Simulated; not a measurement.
**Lattice dynamics of AlAs (F-43m)**

It takes space group F-43m (No. 216, cubic). The conventional cell has a = 5.728 Å, b = 5.728 Å, c = 5.728 Å, α = 90.00°, β = 90.00°, γ = 90.00°. Nearest to Al lie 4 As at 2.48 Å. As has 4 Al at 2.48 Å nearest. Farther neighbours are not listed.

```xyz
2
Lattice="0.0000 2.8642 2.8642 2.8642 0.0000 2.8642 2.8642 2.8642 0.0000" Properties=species:S:1:pos:R:3 pbc="T T T"
Al    0.0000    0.0000    0.0000
As    1.4321    1.4321    1.4321
```

| Item | Value |
| --- | --- |
| method | DFT PBE, scalar-relativistic, plane waves, PAW |
| program | unnamed code |
| settings of one run | cutoff 420 eV, 8×8×8 k-mesh, 4×4×4 q-mesh, fixed occupations |
| cost | 5 runs, 2 min in all on 4 threads of Arm Neoverse V1, shared host (the runs of this entry) |
| notes | The program’s warnings: phonon interpolation lacks quadrupole term. The program warns that the interpolation holds no quadrupole term, so branches close to Γ can be off in this crystal. With the macroscopic field of the longitudinal modes the top of the zone-centre spectrum lies at 381 cm⁻¹, against 346 cm⁻¹ without it. With the field response the log warns that the k mesh is coarse for the force constants too, so the frequencies may not be converged. These are harmonic frequencies at zero temperature: anharmonic shifts, linewidths and thermal expansion are left out. |
| space group after relaxation (within 0.01 Å) | F-43m |
| volume per atom | 23.5 Å³ |
| gap on the k-mesh | 1.50 eV |
| highest optical mode at the zone centre (no LO-TO term) | 346 cm⁻¹ |
| top of the zone-centre spectrum with the field | 381 cm⁻¹ |
| lowest optical zone-centre mode | 346 cm⁻¹ |
| mean high-frequency dielectric constant | 9.50 |
| mean static dielectric constant | 11.6 |
| largest Born charge (third of the trace) | 2.16 e |
| lowest mode on the q mesh (acoustic modes at Γ apart) | 59.9 cm⁻¹ |
| highest frequency on the path or at a solved wavevector | 381 cm⁻¹ |
| zero-point energy per atom | 42.5 meV |
| heat capacity at 300 K | 22.2 J/(mol atoms K) |
| vibrational entropy at 300 K | 28.0 J/(mol atoms K) |
| Debye temperature (second moment) | 472 K |
| imaginary modes on the 4×4×4 q mesh | none |

The structure is a minimum as far as tested: no mode is imaginary at the 8 irreducible wavevectors of the 4×4×4 mesh, and the softest away from the acoustic zeros lies at 60 cm⁻¹. Without the field, the optical modes at Γ form one degenerate level at 346 cm⁻¹.

[Logs are printed without paths, hosts, clocks, repeated set-up lines and the standing remarks that a program may print on its own settings, such as how far it seeks lower states.]

[Hosts, paths, dates, database ids (printed as entryN), source tags and the programs' standing remarks are cut or masked in the printed files.]
